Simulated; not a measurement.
# TiO2: band edges, effective masses and transport

Aim: where do the bands of TiO2 have their extrema, how heavy are electrons and holes, and what Seebeck coefficient follows?

Calculated with an electronic-structure code; DFT PBEsol, scalar-relativistic, plane waves, PAW; PAW set soft_1.

### 1. Starting point

The cell holds 9 atoms: 3 Ti and 6 O. Its edges and angles: a = 2.968 Å, b = 4.708 Å, c = 7.241 Å, α = 88.1°, β = 78.2°, γ = 90.0°.

Structure file:

```cif
data_structure
_symmetry_space_group_name_H-M 'P1'
_symmetry_Int_Tables_number 1
_cell_length_a 2.9683
_cell_length_b 4.7076
_cell_length_c 7.2412
_cell_angle_alpha 88.082
_cell_angle_beta 78.178
_cell_angle_gamma 89.997
_cell_volume 98.98
loop_
_atom_site_label
_atom_site_type_symbol
_atom_site_symmetry_multiplicity
_atom_site_Wyckoff_symbol
_atom_site_fract_x
_atom_site_fract_y
_atom_site_fract_z
_atom_site_occupancy
Ti1 Ti 1 a 0.66171 0.52047 0.68450 1
Ti2 Ti 1 a 0.34464 0.48026 0.31696 1
Ti3 Ti 1 a 0.00337 0.00039 0.00070 1
O1 O 1 a 0.56803 0.81530 0.87283 1
O2 O 1 a 0.22941 0.70301 0.54951 1
O3 O 1 a 0.90650 0.69184 0.19517 1
O4 O 1 a 0.10124 0.30895 0.80624 1
O5 O 1 a 0.77793 0.29773 0.45188 1
O6 O 1 a 0.44004 0.18544 0.12854 1
```

### 2. A first look on a coarse mesh

A coarse mesh with broad smearing shows cheaply whether there is a gap and how far the cell is from rest. The later settings follow from it.

input.yaml

```yaml
crystal:
  lattice:
    - [2.9682645463, 0.0, 0.0]
    - [0.0002080834, 4.7076067549, 0.0]
    - [1.4835696211, 0.242353462, 7.0834647979]
  atoms:
    - { symbol: Ti, position: [0.66170814, 0.52047436, 0.68449636] }
    - { symbol: Ti, position: [0.34464021, 0.48025965, 0.31695987] }
    - { symbol: Ti, position: [0.00337187, 0.00038881, 0.00070319] }
    - { symbol: O, position: [0.56802567, 0.81530006, 0.87282718] }
    - { symbol: O, position: [0.22940715, 0.70300728, 0.54951473] }
    - { symbol: O, position: [0.90649721, 0.69183699, 0.19517157] }
    - { symbol: O, position: [0.10123624, 0.30895342, 0.80624322] }
    - { symbol: O, position: [0.77792634, 0.29772875, 0.45187807] }
    - { symbol: O, position: [0.44003816, 0.18543769, 0.1285388] }
kpoints:
  mp_grid: { grid: [6, 4, 6] }
hamiltonian:
  xc: pbesol
  pseudopotentials: { kind: paw, paw: { folder: soft_1 }, xc_functional: pbe }
scf:
  occupations: { method: gaussian, width: 0.1 }
output:
  forces: true
  stress: true
  eigenvalues: true
basis:
  ecutwfc: 600.0
```

Started as:

```
$ dft run input.yaml --threads 4 --pin off --max-ram 16384MiB --backend cpu --events-out ev --progress --plain --runs-dir out
```

Numbers of over 12 decimals in the logs are rounded to 6 here.

Output:

```text
Engine: dft, aarch64-unknown-linux-gnu
Pseudopotentials: kind: paw
Pseudopotential: Ti, paw, valence charge 12, recommended cutoff 420 eV (normal), soft_1/Ti.paw
Pseudopotential: O, paw, valence charge 6, recommended cutoff 420 eV (normal), soft_1/O.paw
Functional definition: PBEsol
  exchange = pbesol_x
  correlation = pbesol_c
Crystal: 9 atoms, lattice volume = 98.980 Å³
Basis set: ecut = 600 eV, 3291 PW (Γ), exchange–correlation on 48×80×120 points (8 copies of the dense FFT grid, shifted against one another)
Bands: 45, of which v1, the nominal top of the filled ones, is band 36 counted from 1 (35 counted from 0)
Symmetry: 1 space group operations
Space group: P1 (ITA 1), of the structure as read, at distance tolerance 4.6e-5 Å
k-points: 76 of 144 (time reversal used)
Non-local potential: Ti, projectors of the file, l = 0: 3, l = 1: 2, l = 2: 3, l = 3: 1
Non-local potential: O, projectors of the file, l = 0: 2, l = 1: 2, l = 2: 1
PAW form: soft (Blöchl's): semilocal exchange-correlation on the pseudo side does not see the compensation charge
PAW frozen core: Ti, regenerated for the run's functional, and the local potential with it (the file was generated under x = pbe(κ = 0.804, μ = 0.219515), c = pbe(β = 0.066725))
PAW frozen core: O, regenerated for the run's functional, and the local potential with it (the file was generated under x = pbe(κ = 0.804, μ = 0.219515), c = pbe(β = 0.066725))
PAW one-centre angular grid: Ti, 590 points (default); XC on 64 Gauss nodes
PAW one-centre angular grid: O, 110 points (default); XC on 64 Gauss nodes
Initial density: superposition of atomic densities (chi_scale 0.1, normalization cell, long waves kept (reshape's long-wave potential 0.06 eV rms))
Initial wavefunctions: pseudopotential atomic-orbital guess
Functional: x = pbesol(κ = 0.804, μ = 0.123457), c = pbesol(β = 0.046)
SCF iter   1: F=—  HF=-10799.708084 eV  |F-HF|=—  |Δ(HF+E_count)|=         —  Δρ=5.24e-2  dr2=3.11e0  ethr=3.10e-3  ⟨swp⟩=5.1  Hψ=12025  notcnv=0
preconditioner: auto → Resta (q_TF=auto, 2.587 Å⁻¹)  ε∞=8.5  [insulator: Δε(μ)=2.228 eV  Ē_g=9.468 eV  σ=0.100 eV  W_gap=1.00  n_scr=30 (ndim 8)  ℏωp=25.9 eV  f_vac=0.000  D(μ)=0.00/eV (n_scr^D=0)  ε∞_Penn≈8.5]
SCF iter   2: F=—  HF=-10799.415157 eV  |F-HF|=—  |Δ(HF+E_count)|=   2.93e-1  Δρ=3.15e-2  dr2=1.21e0  ethr=3.10e-3  ⟨swp⟩=2.0  Hψ=4594  notcnv=0  defer=156
SCF iter   3: F=—  HF=-10799.203365 eV  |F-HF|=—  |Δ(HF+E_count)|=   2.12e-1  Δρ=6.32e-3  dr2=5.95e-2  ethr=1.68e-3  ⟨swp⟩=2.2  Hψ=5632  notcnv=0  defer=156
SCF iter   4: F=—  HF=-10799.209677 eV  |F-HF|=—  |Δ(HF+E_count)|=   6.31e-3  Δρ=2.11e-3  dr2=8.27e-3  ethr=8.26e-5  ⟨swp⟩=2.4  Hψ=4569  notcnv=0  defer=155
SCF iter   5: F=—  HF=-10799.213079 eV  |F-HF|=—  |Δ(HF+E_count)|=   3.40e-3  Δρ=9.14e-4  dr2=1.36e-3  ethr=1.15e-5  ⟨swp⟩=2.0  Hψ=4917  notcnv=0  defer=79
automatic band count: iteration 5 solves 44 bands in place of 45: the levels show a gap, and the empty bands left out lie too high to hold charge; the band table lists the bands solved (type scf.n_extra_bands for more)
SCF iter   6: F=—  HF=-10799.213621 eV  |F-HF|=—  |Δ(HF+E_count)|=   5.42e-4  Δρ=2.70e-4  dr2=8.24e-5  ethr=1.89e-6  ⟨swp⟩=2.0  Hψ=4635  notcnv=0  defer=79
SCF iter   7: F=—  HF=-10799.213635 eV  |F-HF|=—  |Δ(HF+E_count)|=   1.31e-5  Δρ=7.26e-5  dr2=1.23e-5  ethr=1.15e-7  ⟨swp⟩=2.0  Hψ=5130  notcnv=0  defer=79
SCF iter   8: F=—  HF=-10799.213637 eV  |F-HF|=—  |Δ(HF+E_count)|=   2.54e-6  Δρ=2.45e-5  dr2=7.12e-7  ethr=1.70e-8  ⟨swp⟩=2.0  Hψ=4625  notcnv=0  defer=79
SCF iter   9: F=—  HF=-10799.213637 eV  |F-HF|=—  |Δ(HF+E_count)|=   1.20e-7  Δρ=9.47e-6  dr2=1.21e-7  ethr=1.39e-10  ⟨swp⟩=10.1  Hψ=14776  notcnv=0
SCF iter  10: F=-10799.213637 eV  HF=-10799.213637 eV  |F-HF|=1.19e-9  |Δ(HF+E_count)|=   3.83e-8  Δρ=3.29e-6  dr2=9.06e-9  ethr=1.39e-10  ⟨swp⟩=4.0  Hψ=10648  notcnv=0
SCF 1 converged in 10 iterations: F = -10799.213637 eV  dr2 = 9.06e-9
  greatest PAW one-centre occupation: 0.999 electrons in one spin orbital (limit 2), on the Ti atom at site 2 (counted from 0), in its partial waves of l = 0
SCF converged after 10 iterations
Free energy (F): -10799.213637 eV
Harris-Foulkes:  -10799.213637 eV  (|F-HF|=1.19e-9)
Internal energy: -10799.213637 eV  (E = F + TS)
E sigma→0 (E₀):  -10799.213637 eV
Fermi energy:    8.880367 eV
--- Per-component energies (eV) ---
  E_band       = -660.891142
  E_kinetic    = 1841.599728
  E_local      = -5367.351356  (includes V_loc(G=0)·N_el)
  E_nonlocal   = 490.741046
  E_hartree    = 2061.130966
  E_xc         = -771.259074
  E_vxc        = -981.034544  (∫ρ·V_xc dr)
  E_paw        = -3985.057858  (= ΣΔE_a)
  E_vpaw       = -767.110139  (= ΣTr[D̂ρ^β])
  E_aug_tail   = 0.001124  (compensation charges beyond the density's cutoff)
  E_ewald      = -5069.648093
  E_core_change = 0.629881  (= ΣΔE_core)
  E_smearing   = -0.000000  (= −TS)
  E_closure    = 0.000000  (closes the sum)
  Σ components = -10799.213637   (vs F -10799.213637, Δ=0.00e0)
--- Forces (eV/Å), atoms counted from 1 ---
  atom   1  Ti     0.00076800    -0.00519640    -0.17951827
  atom   2  Ti     0.00273940     0.00860205     0.17590032
  atom   3  Ti    -0.00062870    -0.00180725     0.00211325
  atom   4  O     -0.00432749     0.04898386     0.02450455
  atom   5  O     -0.00383838    -0.17849553     0.04224800
  atom   6  O      0.00047459    -0.00375697     0.02305698
  atom   7  O     -0.00224586     0.00218376    -0.02353260
  atom   8  O      0.00795968     0.17747201    -0.04104396
  atom   9  O     -0.00090096    -0.04798485    -0.02372836
  max |Σ_I F_I| component: 6.68e-7 eV/Å
--- Stress (GPa, compression-positive) ---
       -4.029604      -0.017250       0.007574
       -0.017250      -1.585887      -0.213097
        0.007574      -0.213097      -2.786416
  P = ⅓ Tr σ = -2.8006 GPa (-28.006 kbar)
--- Band table (eV; the first three rows and the last of 76) ---
  k-point 0: bands = [... 32 lower, 7.3147, 7.4020, 7.4886, 7.7007, 9.9987, 10.4037, 10.5316, 10.6740, ... 4 higher]
  k-point 1: bands = [... 32 lower, 7.2239, 7.2337, 7.3558, 7.7589, 10.0439, 10.4845, 10.5270, 10.5880, ... 4 higher]
  k-point 2: bands = [... 32 lower, 7.0292, 7.0329, 7.3070, 7.7259, 10.1140, 10.4449, 10.5431, 10.6741, ... 4 higher]
  k-point 75: bands = [... 32 lower, 6.4569, 7.0013, 7.0817, 7.1854, 10.1526, 10.2932, 10.7327, 11.1278, ... 4 higher]
```

Run time: 13 s. Hardware: 4 threads of Arm Neoverse V2, shared host; peak memory 0.69 GiB.

A gap read on the k-mesh alone can miss the band edges.

Numbers from this step:

* free energy: -10799.2136 eV
* pressure: -2.801 GPa
* energy per atom: -1199.9126 eV
* volume per atom: 11.00 Å³/atom
* VBM k: 0, 0, 0.1667
* CBM k: 0, 0, 0
* gap on the ground-state mesh: 2.240 eV
* direct gap on the ground-state mesh: 2.285 eV

Force by atom:

| atom | x (eV/Å) | y (eV/Å) | z (eV/Å) | size |
| --- | --- | --- | --- | --- |
| Ti1 | 0.001 | -0.005 | -0.180 | 0.180 |
| Ti2 | 0.003 | 0.009 | 0.176 | 0.176 |
| Ti3 | -0.001 | -0.002 | 0.002 | 0.003 |
| O4 | -0.004 | 0.049 | 0.025 | 0.055 |
| O5 | -0.004 | -0.178 | 0.042 | 0.183 |
| O6 | 0.000 | -0.004 | 0.023 | 0.023 |
| O7 | -0.002 | 0.002 | -0.024 | 0.024 |
| O8 | 0.008 | 0.177 | -0.041 | 0.182 |
| O9 | -0.001 | -0.048 | -0.024 | 0.054 |

The cell starts stretched (-2.8 GPa), and the mesh shows a gap of 2.24 eV.

[end of part 1 of 4]

[Launcher and loader lines and one remark on files are left out of these logs.]

[Logs are printed without paths, hosts, clocks, repeated set-up lines and the standing remarks that a program may print on its own settings, such as how far it seeks lower states.]

[Hosts, paths, dates, database ids (printed as entryN), source tags and the programs' standing remarks are cut or masked in the printed files.]
